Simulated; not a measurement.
## Mg2Ge (Fm-3m): mode 4 T1u against volume, fitted and tested on a withheld row

The database entry behind the starting cell differs from later determinations by our own check (0.1 to 0.3 % short, probably kX units), so it need not match the best structure at ambient conditions.

System: Mg2Ge (Fm-3m), 2 Mg and 1 Ge in the cell. From the study “Mg2Ge (Fm-3m): zone-centre modes under pressure”.

Method: DFT PBEsol, scalar-relativistic, plane waves, PAW; PAW set soft_1. Settings shared by all rows: cutoff 420 eV, Gaussian occupations, smearing width 0.01 eV. These are harmonic frequencies at zero temperature: anharmonic shifts, linewidths and thermal expansion are left out. The PAW files were made for PBE; the program adapts parts of them to the functional of the run, but their partial waves stay those of PBE, an approximation that was not tested in this session. Only the zone centre was solved, so an instability at another wavevector cannot show here.

Each mode is tracked from rest by its pattern, and modes that stay within 0.3 cm⁻¹ of each other stand once; shape and atoms are relaxed in each cell where symmetry leaves them free; all runs use 12×12×12 k points and Gaussian smearing of 0.01 eV.

The table, with one value held back:

```
volume (Å³/atom)  mode 4 T1u (cm⁻¹)
           19.33             257.68
           19.76             248.74
          20.189             240.09
          20.619             231.74
          21.048             223.65
          21.263             219.70
          21.478                  ?
          21.907             208.17
          22.337             200.75
          22.766             193.51
```

Choose a law, fit it, and give the withheld mode 4 T1u (volume = 21.478 Å³/atom).

**Law.** A mode obeys ln ω = const − γ ln V where its Grüneisen parameter γ is constant; over this range γ drifts, so a cubic in u = ln(V/21.263) is fitted. In symbols, ln ω = c0 + c1 u + c2 u² + c3 u³, with mode 4 T1u in cm⁻¹.

**Fit.** Least squares on 9 rows gives c0 = 5.3923, c1 = -1.7684, c2 = -1.1884 and c3 = -1.9629.

```
volume (Å³/atom)    ln ω  computed      fit  computed − fit
           19.33  5.5517    257.68  257.688          -0.008
           19.76  5.5164    248.74  248.720           0.020
          20.189  5.4810    240.09  240.096          -0.006
          20.619  5.4456    231.74  231.741          -0.001
          21.048  5.4101    223.65  223.665          -0.015
          21.263  5.3923    219.70  219.708          -0.008
          21.907  5.3384    208.17  208.185          -0.015
          22.337  5.3021    200.75  200.746           0.004
          22.766  5.2653    193.51  193.514          -0.004
```

At u = 0 the slope gives γ = −c1 = 1.77, and γ changes by −2 c2 = 2.38 per unit of ln V.

**Prediction.** At volume = 21.478 Å³/atom, the fit gives ln ω = 5.3744, so the law predicts 215.807 cm⁻¹. The computed value is 215.80 cm⁻¹, within one unit of its last digit of the prediction. The row lies between fitted rows, so this is an interpolation.

Measured cost of this study's runs, whether or not they are used above (PBEsol, Mg2Ge, 3 atoms, cutoff 420 eV), all on 4 threads of Arm Neoverse V1, shared host:

| run | k-mesh | runs | wall time |
| --- | --- | --- | --- |
| cell relaxation | 10×10×10 | 1 | 4 s |
| cell relaxation | 12×12×12 | 1 | 3.9 s |
| DFPT phonons | 12×12×12 | 10 | 14 to 17 s each |
| SCF | 12×12×12 | 9 | 1.3 to 1.9 s each |

[Logs are printed without paths, hosts, clocks, repeated set-up lines and the standing remarks that a program may print on its own settings, such as how far it seeks lower states.]

[Hosts, paths, dates, database ids (printed as entryN), source tags and the programs' standing remarks are cut or masked in the printed files.]
